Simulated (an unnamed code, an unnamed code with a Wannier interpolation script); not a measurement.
# Zr3N4 (I-43d): what limits a Wannier interpolation of GW

Aim: vary the Wannier model and the GW settings for Zr3N4 (I-43d) and see what the interpolated bands lose.

Method: maximally localised Wannier functions, LDA, plane waves, PAW, in the unnamed code.

## Step 1: The starting structure

The structure is cubic, space group I-43d (No. 220). Conventional cell: a = 6.740 Å, b = 6.740 Å, c = 6.740 Å, α = 90.00°, β = 90.00°, γ = 90.00°. Zr has 8 N at 2.19 to 2.49 Å nearest. Nearest to N lie 6 Zr at 2.19 to 2.49 Å. Farther neighbours and most contacts between anions are not listed.

As a file:

```xyz
14
Lattice="-3.3700 3.3700 3.3700 3.3700 -3.3700 3.3700 3.3700 3.3700 -3.3700" Properties=species:S:1:pos:R:3 pbc="T T T"
Zr    2.5275    0.0000    1.6850
Zr    1.6850    2.5275    0.0000
Zr    0.8425    0.0000    5.0550
Zr    5.0550    0.8425    0.0000
Zr    0.0000    1.6850    2.5275
Zr    0.0000    5.0550    0.8425
N     0.4246    0.4246    0.4246
N    -1.2604    1.2604    4.6304
N    -0.4246    2.9454    0.4246
N     4.6304   -1.2604    1.2604
N     0.4246   -0.4246    2.9454
N     2.1096    2.1096    2.1096
N     2.9454    0.4246   -0.4246
N     1.2604    4.6304   -1.2604
```

The cell and positions come from the Crystallography Open Database and are kept as given unless a step says otherwise. The default PAW set here is soft_2. Its files were made with PBE.

## Step 2: Wannier model on 8×8×8

Localised functions give a small Hamiltonian that interpolates between mesh points at no cost.

input.yaml reads:

```yaml
crystal:
  lattice:
    - [-3.37, 3.37, 3.37]
    - [3.37, -3.37, 3.37]
    - [3.37, 3.37, -3.37]
  atoms:
    - { symbol: Zr, position: [0.25, 0.625, 0.375] }
    - { symbol: Zr, position: [0.375, 0.25, 0.625] }
    - { symbol: Zr, position: [0.75, 0.875, 0.125] }
    - { symbol: Zr, position: [0.125, 0.75, 0.875] }
    - { symbol: Zr, position: [0.625, 0.375, 0.25] }
    - { symbol: Zr, position: [0.875, 0.125, 0.75] }
    - { symbol: "N", position: [0.126, 0.126, 0.126] }
    - { symbol: "N", position: [0.874, 0.5, 0.0] }
    - { symbol: "N", position: [0.5, 0.0, 0.374] }
    - { symbol: "N", position: [0.0, 0.874, 0.5] }
    - { symbol: "N", position: [0.374, 0.5, 0.0] }
    - { symbol: "N", position: [0.626, 0.626, 0.626] }
    - { symbol: "N", position: [0.0, 0.374, 0.5] }
    - { symbol: "N", position: [0.5, 0.0, 0.874] }
kpoints:
  mp_grid: { grid: [4, 4, 4] }
hamiltonian:
  xc: lda
scf:
  occupations: { method: fixed }
  n_extra_bands: 81
output:
  wannier:
    kmesh: [8, 8, 8]
    projections: [{ species: "N", l: p, shell: 2 }, { species: Zr, l: d, shell: 4 }]
    minimise: true
    write_hr: true
    seedname: w
    conv_tol: 1.0e-07
    max_iter: 4000
    disentanglement:
      window: [9.59, 25.6]
      frozen_window: [9.59, 19.54]
      conv_tol: 1.0e-08
```

Launch:

```sh
$ dft run input.yaml --threads 3 --pin off --max-ram 92160MiB --backend cuda --events-out ev --progress --plain --runs-dir out --devices 1 --max-vram 13GiB  # rebuilt from the run's record
```

Numbers of over 12 decimals in the logs are rounded to 6 here.

Log:

```text
scf.n_extra_bands = 81 over 56 filled bands (N_el = 112.0): the run solves 137 bands
GPUs: using 1 of 1 available (devices: 1).
Engine: dft, x86_64-unknown-linux-gnu
Pseudopotentials: kind: paw
Pseudopotential: Zr, paw, valence charge 12, recommended cutoff 420 eV (normal), Zr.paw
Pseudopotential: N, paw, valence charge 5, recommended cutoff 420 eV (normal), N.paw
Functional definition: SPW92
  exchange = slater_x
  correlation = pw_c
device memory: the entry about to start is reckoned to put 4.6 GiB on a device that reports 58.4 GiB free (of which the cap on the GPU budget leaves the run 13.0 GiB)
GPU FFT provider: cuFFT
GPU libraries: cuBLAS 13.8.2, cuFFT 12.4.0, cuSOLVER 12.3.4
Crystal: 14 atoms, lattice volume = 153.091 Å³
Basis set: ecut = 420 eV, 3043 PW (Γ)
Bands: 137, of which v1, the nominal top of the filled ones, is band 56 counted from 1 (55 counted from 0)
Symmetry: 24 space group operations
Space group: I-43d (ITA 220), of the structure as read, at distance tolerance 5.3e-5 Å
k-points: 8 of 64 (time reversal used)
Non-local potential: Zr, projectors of the file, l = 0: 3, l = 1: 2, l = 2: 2, l = 3: 2
Non-local potential: N, projectors of the file, l = 0: 2, l = 1: 2, l = 2: 1
PAW form: soft (Blöchl's): semilocal exchange-correlation on the pseudo side does not see the compensation charge
PAW frozen core: Zr, regenerated for the run's functional, and the local potential with it (the file was generated under x = pbe(κ = 0.804, μ = 0.219515), c = pbe(β = 0.066725))
PAW frozen core: N, regenerated for the run's functional, and the local potential with it (the file was generated under x = pbe(κ = 0.804, μ = 0.219515), c = pbe(β = 0.066725))
PAW one-centre angular grid: Zr, 590 points (default); XC on 64 Gauss nodes
PAW one-centre angular grid: N, 110 points (default); XC on 64 Gauss nodes
Initial density: superposition of atomic densities (neutral atoms: chi_scale 0, normalization atom), corrected by the library's trained network
Initial wavefunctions: pseudopotential atomic-orbital guess
GPU buffer pool allocated for 64000 grid points (all kernels)
GPU transforms: local potential and band sums: pruned to the plane-wave sphere, on 40×40×40
Functional: x = slater, c = lda
SCF iter   1: F=—  HF=-27479.996832 eV  |F-HF|=—  |Δ(HF+E_count)|=         —  Δρ=1.26e-2  dr2=2.36e-1  ethr=1.77e-3  ⟨swp⟩=4.0  Hψ=3584  notcnv=0  defer=597
preconditioner: auto → Resta (q_TF=auto, 2.590 Å⁻¹)  ε∞=2.2  [insulator: Δε(μ)=0.491 eV  Ē_g=27.111 eV  n_scr=42 (ndim 8)  ℏωp=30.0 eV  f_vac=0.000  ε∞_Penn≈2.2]
SCF iter   2: F=—  HF=-27479.954761 eV  |F-HF|=—  |Δ(HF+E_count)|=   4.21e-2  Δρ=6.33e-3  dr2=4.34e-2  ethr=2.11e-4  ⟨swp⟩=2.0  Hψ=1286  notcnv=0  defer=626
SCF iter   3: F=—  HF=-27479.945282 eV  |F-HF|=—  |Δ(HF+E_count)|=   9.48e-3  Δρ=2.68e-3  dr2=3.48e-3  ethr=3.87e-5  ⟨swp⟩=2.0  Hψ=772  notcnv=0  defer=628
SCF iter   4: F=—  HF=-27479.944804 eV  |F-HF|=—  |Δ(HF+E_count)|=   4.79e-4  Δρ=2.42e-4  dr2=3.88e-5  ethr=3.11e-6  ⟨swp⟩=1.0  Hψ=496  notcnv=0  defer=608
SCF iter   5: F=—  HF=-27479.944563 eV  |F-HF|=—  |Δ(HF+E_count)|=   2.41e-4  Δρ=3.65e-5  dr2=8.87e-7  ethr=3.47e-8  ⟨swp⟩=3.0  Hψ=941  notcnv=0  defer=600
SCF iter   6: F=-27479.944563 eV  HF=-27479.944563 eV  |F-HF|=2.04e-9  |Δ(HF+E_count)|=   1.48e-7  Δρ=4.31e-6  dr2=1.25e-8  ethr=8.93e-11  ⟨swp⟩=11.1  Hψ=6765  notcnv=0
SCF 1 converged in 6 iterations: F = -27479.944563 eV  dr2 = 1.25e-8
[...]
device memory: the entry about to start is reckoned to put 5.8 GiB (of the 5.9 GiB reckoned in all, the device holds 0.1 GiB already) on a device that reports 60.8 GiB free (of which the cap on the GPU budget leaves the run 12.9 GiB)
NSCF: frozen V_eff on 8 k-points
[...]
device memory: the entry about to start is reckoned to put 4.3 GiB on a device that reports 61.4 GiB free (of which the cap on the GPU budget leaves the run 13.0 GiB)
NSCF: frozen V_eff on 32 k-points
the Wannier pass solved 32 of the 512 points of its mesh, and has the states at the others by symmetry: states obtained by the crystal's operations at points that were solved too leave a residual of 3.71e-13 eV (read by the count's bands and the next), within 3.70e-6 eV
SCF converged after 6 iterations
Free energy (F): -27479.944563 eV
Harris-Foulkes:  -27479.944563 eV  (|F-HF|=2.04e-9)
Internal energy: -27479.944563 eV  (E = F + TS)
E sigma→0 (E₀):  -27479.944563 eV
Fermi energy:    15.917338 eV
--- Per-component energies (eV) ---
  E_band       = -112.931261
  E_kinetic    = 3065.264349
  E_local      = -3884.828310  (includes V_loc(G=0)·N_el)
  E_nonlocal   = 860.659736
  E_hartree    = 1135.133443
  E_xc         = -1454.695446
  E_vxc        = -1772.554872  (∫ρ·V_xc dr)
  E_paw        = -18031.877669  (= ΣΔE_a)
  E_vpaw       = -651.736256  (= ΣTr[D̂ρ^β])
  E_aug_tail   = 0.000886  (compensation charges beyond the density's cutoff)
  E_ewald      = -9172.464309
  E_core_change = 2.862758  (= ΣΔE_core)
  E_smearing   = -0.000000  (= −TS)
  E_closure    = -0.000000  (closes the sum)
  Σ components = -27479.944563   (vs F -27479.944563, Δ=0.00e0)
--- Band table (eV; the first three rows and the last of 8) ---
  k-point 0: bands = [... 52 lower, 14.6679, 15.9173, 15.9173, 15.9173, 16.5384, 16.5384, 17.3585, 17.3585, ... 77 higher]
  k-point 1: bands = [... 52 lower, 14.6263, 15.0255, 15.3902, 15.6135, 17.2701, 17.3800, 17.8989, 17.9107, ... 77 higher]
  k-point 2: bands = [... 52 lower, 14.3778, 14.3778, 15.0030, 15.0030, 18.1387, 18.1387, 18.2114, 18.2114, ... 77 higher]
  k-point 7: bands = [... 52 lower, 15.3554, 15.3554, 15.3554, 15.3554, 19.2854, 19.2854, 19.2854, 19.2854, ... 77 higher]
Wannier search: line search 1 of at most 4000: gauge-dependent spread (as the search counts it) 3.4296090 Å², largest recent change 3.0e0 Å² and fall left 1.3e-3 Å² against conv_tol 1.0e-7 Å², 0 stops escaped
```

Elapsed: 82 s, on 1 × NVIDIA H100 80GB HBM3 (shared by 6 runs) with 3 threads of AMD EPYC 7R13 (Zen 3), shared host; peak memory 3.3 GiB.

The column dr2 measures how far the density is from self-consistency, as an energy; F and HF (Harris–Foulkes) agree once it is small.

This step gave:

- gauge-invariant spread: 75.30 Å²
- diagonal spread: 0.01007 Å²
- off-diagonal spread: 3.244 Å²
- total spread: 78.55 Å²
- least projectability: 0.2856
- localisation steps: 50
- disentanglement steps: 93
- r.m.s. interpolation error: 6.15e-5 eV
- r.m.s. error near the gap: 6.54e-5 eV

Near the gap the model misses directly solved bands by 0.1 meV r.m.s. and by 0 meV at most in the window tested. This tests the starting bands, not the corrections carried with them.

## Step 3: Wannier model on 4×4×4

Edit input.yaml of step 2 so:

```diff
@@ -29,3 +29,3 @@
   wannier:
-    kmesh: [8, 8, 8]
+    kmesh: [4, 4, 4]
     projections: [{ species: "N", l: p, shell: 2 }, { species: Zr, l: d, shell: 4 }]
```

Log:

```text
[...]
GPUs: using 1 of 1 available (devices: 1).
[...]
GPU FFT provider: cuFFT
GPU libraries: cuBLAS 13.8.2, cuFFT 12.4.0, cuSOLVER 12.3.4
Crystal: 14 atoms, lattice volume = 153.091 Å³
Basis set: ecut = 420 eV, 3043 PW (Γ)
Bands: 137, of which v1, the nominal top of the filled ones, is band 56 counted from 1 (55 counted from 0)
Symmetry: 24 space group operations
[...]
k-points: 8 of 64 (time reversal used)
[...]
GPU buffer pool allocated for 64000 grid points (all kernels)
[...]
SCF iter   1: F=—  HF=-27479.996832 eV  |F-HF|=—  |Δ(HF+E_count)|=         —  Δρ=1.26e-2  dr2=2.36e-1  ethr=1.77e-3  ⟨swp⟩=4.0  Hψ=3584  notcnv=0  defer=597
[...]
SCF iter   6: F=-27479.944563 eV  HF=-27479.944563 eV  |F-HF|=2.04e-9  |Δ(HF+E_count)|=   1.48e-7  Δρ=4.31e-6  dr2=1.25e-8  ethr=8.93e-11  ⟨swp⟩=11.1  Hψ=6765  notcnv=0
SCF 1 converged in 6 iterations: F = -27479.944563 eV  dr2 = 1.25e-8
[...]
NSCF: frozen V_eff on 8 k-points
[...]
SCF converged after 6 iterations
Free energy (F): -27479.944563 eV
[...]
Internal energy: -27479.944563 eV  (E = F + TS)
E sigma→0 (E₀):  -27479.944563 eV
Fermi energy:    15.917338 eV
[...]
--- Band table (eV; the first three rows and the last of 8) ---
  k-point 0: bands = [... 52 lower, 14.6679, 15.9173, 15.9173, 15.9173, 16.5384, 16.5384, 17.3585, 17.3585, ... 77 higher]
  k-point 1: bands = [... 52 lower, 14.6263, 15.0255, 15.3902, 15.6135, 17.2701, 17.3800, 17.8989, 17.9107, ... 77 higher]
  k-point 2: bands = [... 52 lower, 14.3778, 14.3778, 15.0030, 15.0030, 18.1387, 18.1387, 18.2114, 18.2114, ... 77 higher]
  k-point 7: bands = [... 52 lower, 15.3554, 15.3554, 15.3554, 15.3554, 19.2854, 19.2854, 19.2854, 19.2854, ... 77 higher]
[...]
```

Elapsed: 23 s, on 1 × NVIDIA H100 80GB HBM3 (shared by 6 runs) with 3 threads; peak memory 1.2 GiB; 22 s of CPU time.

Numbers from this step:

* gauge-invariant spread: 71.21 Å²
* diagonal spread: 0.007145 Å²
* off-diagonal spread: 3.575 Å²
* total spread: 74.79 Å²
* least projectability: 0.2856
* localisation steps: 29
* disentanglement steps: 38
* r.m.s. interpolation error: 7.35e-4 eV
* r.m.s. error near the gap: 8.49e-4 eV

Near the gap the model misses directly solved bands by 0.8 meV r.m.s. and by 3 meV at most in the window tested. This tests the starting bands, not the corrections carried with them.

Frozen up to 3.62 eV; above it the model need not follow the bands. Electronic bands along the path, in eV, zero at the valence-band top; v1 is the highest filled band, c1 the lowest empty one:

| point | v4 | v3 | v2 | v1 | c1 | c2 | c3 | c4 |
| --- | --- | --- | --- | --- | --- | --- | --- | --- |
| Γ | -1.25 | 0.00 | 0.00 | 0.00 | 0.62 | 0.62 | 1.44 | 1.44 |
| halfway | -1.19 | -1.19 | -0.50 | -0.50 | 1.77 | 2.25 | 2.26 | 2.26 |
| H | -0.56 | -0.56 | -0.56 | -0.56 | 3.37 | 3.37 | 3.37 | 3.37 |
| halfway | -1.05 | -1.05 | -0.78 | -0.78 | 2.47 | 2.47 | 2.78 | 2.78 |
| N | -1.54 | -1.54 | -0.91 | -0.91 | 2.22 | 2.22 | 2.29 | 2.29 |
| halfway | -1.29 | -0.89 | -0.53 | -0.30 | 1.35 | 1.46 | 1.98 | 1.99 |
| Γ | -1.25 | 0.00 | 0.00 | 0.00 | 0.62 | 0.62 | 1.44 | 1.44 |
| halfway | -1.53 | -1.22 | -0.53 | -0.53 | 1.62 | 1.62 | 2.15 | 2.15 |
| P | -1.72 | -1.72 | -1.36 | -1.36 | 2.29 | 2.29 | 2.83 | 2.83 |
| halfway | -1.35 | -1.35 | -0.88 | -0.88 | 2.36 | 2.46 | 2.46 | 2.64 |
| H | -0.56 | -0.56 | -0.56 | -0.56 | 3.37 | 3.37 | 3.37 | 3.37 |
| jump to P | -1.72 | -1.72 | -1.36 | -1.36 | 2.29 | 2.29 | 2.83 | 2.83 |
| halfway | -1.57 | -1.57 | -1.05 | -1.05 | 2.17 | 2.17 | 2.42 | 2.42 |
| N | -1.54 | -1.54 | -0.91 | -0.91 | 2.22 | 2.22 | 2.29 | 2.29 |

The same for Kohn-Sham, solved directly:

| point | v4 | v3 | v2 | v1 | c1 | c2 | c3 | c4 |
| --- | --- | --- | --- | --- | --- | --- | --- | --- |
| Γ | -1.25 | 0.00 | 0.00 | 0.00 | 0.62 | 0.62 | 1.44 | 1.44 |
| H | -0.56 | -0.56 | -0.56 | -0.56 | 3.37 | 3.37 | 3.37 | 3.37 |
| N | -1.54 | -1.54 | -0.91 | -0.91 | 2.22 | 2.22 | 2.29 | 2.29 |
| Γ | -1.25 | 0.00 | 0.00 | 0.00 | 0.62 | 0.62 | 1.44 | 1.44 |
| P | -1.72 | -1.72 | -1.36 | -1.36 | 2.29 | 2.29 | 2.83 | 2.83 |
| H | -0.56 | -0.56 | -0.56 | -0.56 | 3.37 | 3.37 | 3.37 | 3.37 |
| P | -1.72 | -1.72 | -1.36 | -1.36 | 2.29 | 2.29 | 2.83 | 2.83 |
| N | -1.54 | -1.54 | -0.91 | -0.91 | 2.22 | 2.22 | 2.29 | 2.29 |

## Step 4: A faulty Wannier input

Edit input.yaml of step 3 so:

```diff
@@ -38,3 +38,3 @@
       window: [9.59, 25.6]
-      frozen_window: [9.59, 19.54]
+      frozen_window: [9.59, 25.1]
       conv_tol: 1.0e-08
```

Log:

```text
scf.n_extra_bands = 81 over 56 filled bands (N_el = 112.0): the run solves 137 bands
GPUs: using 1 of 1 available (devices: 1).
Engine: dft, x86_64-unknown-linux-gnu
Pseudopotentials: kind: paw
Pseudopotential: Zr, paw, valence charge 12, recommended cutoff 420 eV (normal), Zr.paw
Pseudopotential: N, paw, valence charge 5, recommended cutoff 420 eV (normal), N.paw
Functional definition: SPW92
  exchange = slater_x
  correlation = pw_c
device memory: the entry about to start is reckoned to put 4.6 GiB on a device that reports 31.6 GiB free (of which the cap on the GPU budget leaves the run 13.0 GiB)
GPU FFT provider: cuFFT
GPU libraries: cuBLAS 13.8.2, cuFFT 12.4.0, cuSOLVER 12.3.4
Crystal: 14 atoms, lattice volume = 153.091 Å³
Basis set: ecut = 420 eV, 3043 PW (Γ)
Bands: 137, of which v1, the nominal top of the filled ones, is band 56 counted from 1 (55 counted from 0)
Symmetry: 24 space group operations
Space group: I-43d (ITA 220), of the structure as read, at distance tolerance 5.3e-5 Å
k-points: 8 of 64 (time reversal used)
Non-local potential: Zr, projectors of the file, l = 0: 3, l = 1: 2, l = 2: 2, l = 3: 2
Non-local potential: N, projectors of the file, l = 0: 2, l = 1: 2, l = 2: 1
PAW form: soft (Blöchl's): semilocal exchange-correlation on the pseudo side does not see the compensation charge
PAW frozen core: Zr, regenerated for the run's functional, and the local potential with it (the file was generated under x = pbe(κ = 0.804, μ = 0.219515), c = pbe(β = 0.066725))
[...]
NSCF: frozen V_eff on 11 k-points
the Wannier pass solved 11 of the 64 points of its mesh, and has the states at the others by symmetry: states obtained by the crystal's operations at points that were solved too leave a residual of 4.43e-13 eV (read by the count's bands and the next), within 6.67e-6 eV
SCF converged after 6 iterations
Free energy (F): -27479.944563 eV
Harris-Foulkes:  -27479.944563 eV  (|F-HF|=2.04e-9)
Internal energy: -27479.944563 eV  (E = F + TS)
E sigma→0 (E₀):  -27479.944563 eV
Fermi energy:    15.917338 eV
--- Per-component energies (eV) ---
  E_band       = -112.931261
  E_kinetic    = 3065.264349
  E_local      = -3884.828310  (includes V_loc(G=0)·N_el)
  E_nonlocal   = 860.659736
  E_hartree    = 1135.133443
  E_xc         = -1454.695446
  E_vxc        = -1772.554872  (∫ρ·V_xc dr)
  E_paw        = -18031.877669  (= ΣΔE_a)
  E_vpaw       = -651.736256  (= ΣTr[D̂ρ^β])
  E_aug_tail   = 0.000886  (compensation charges beyond the density's cutoff)
  E_ewald      = -9172.464309
  E_core_change = 2.862758  (= ΣΔE_core)
  E_smearing   = -0.000000  (= −TS)
  E_closure    = -0.000000  (closes the sum)
  Σ components = -27479.944563   (vs F -27479.944563, Δ=0.00e0)
--- Band table (eV; the first three rows and the last of 8) ---
  k-point 0: bands = [... 52 lower, 14.6679, 15.9173, 15.9173, 15.9173, 16.5384, 16.5384, 17.3585, 17.3585, ... 77 higher]
  k-point 1: bands = [... 52 lower, 14.6263, 15.0255, 15.3902, 15.6135, 17.2701, 17.3800, 17.8989, 17.9107, ... 77 higher]
  k-point 2: bands = [... 52 lower, 14.3778, 14.3778, 15.0030, 15.0030, 18.1387, 18.1387, 18.2114, 18.2114, ... 77 higher]
  k-point 7: bands = [... 52 lower, 15.3554, 15.3554, 15.3554, 15.3554, 19.2854, 19.2854, 19.2854, 19.2854, ... 77 higher]
WARN: one of the run's output files is refused, and neither it nor the files that depend on it are written in full: <dir> frozen window holds 55 > num_wann = 54 bands at ik = 0 (ik counts from 0, the k-points of the .win, .mmn and .eig files from 1)
```

Wall time 13 s (1 × NVIDIA H100 80GB HBM3 (shared by 6 runs) with 3 threads); peak memory 1.2 GiB.

The run ended with an error after its SCF cycle had converged; no result of it is taken.

The fault put into this input: a frozen window with more states than functions.

[end of part 1 of 2]

[Paths, hosts, dates, memory and timing lines, banners, echoed tables and standing remarks are left out of the program output.]

[Logs are printed without paths, hosts, clocks, repeated set-up lines and the standing remarks that a program may print on its own settings, such as how far it seeks lower states.]

[Runs of the session that timed out or met a known fault of the program may be left out.]

[Hosts, paths, dates, database ids (printed as entryN), source tags and the programs' standing remarks are cut or masked in the printed files.]
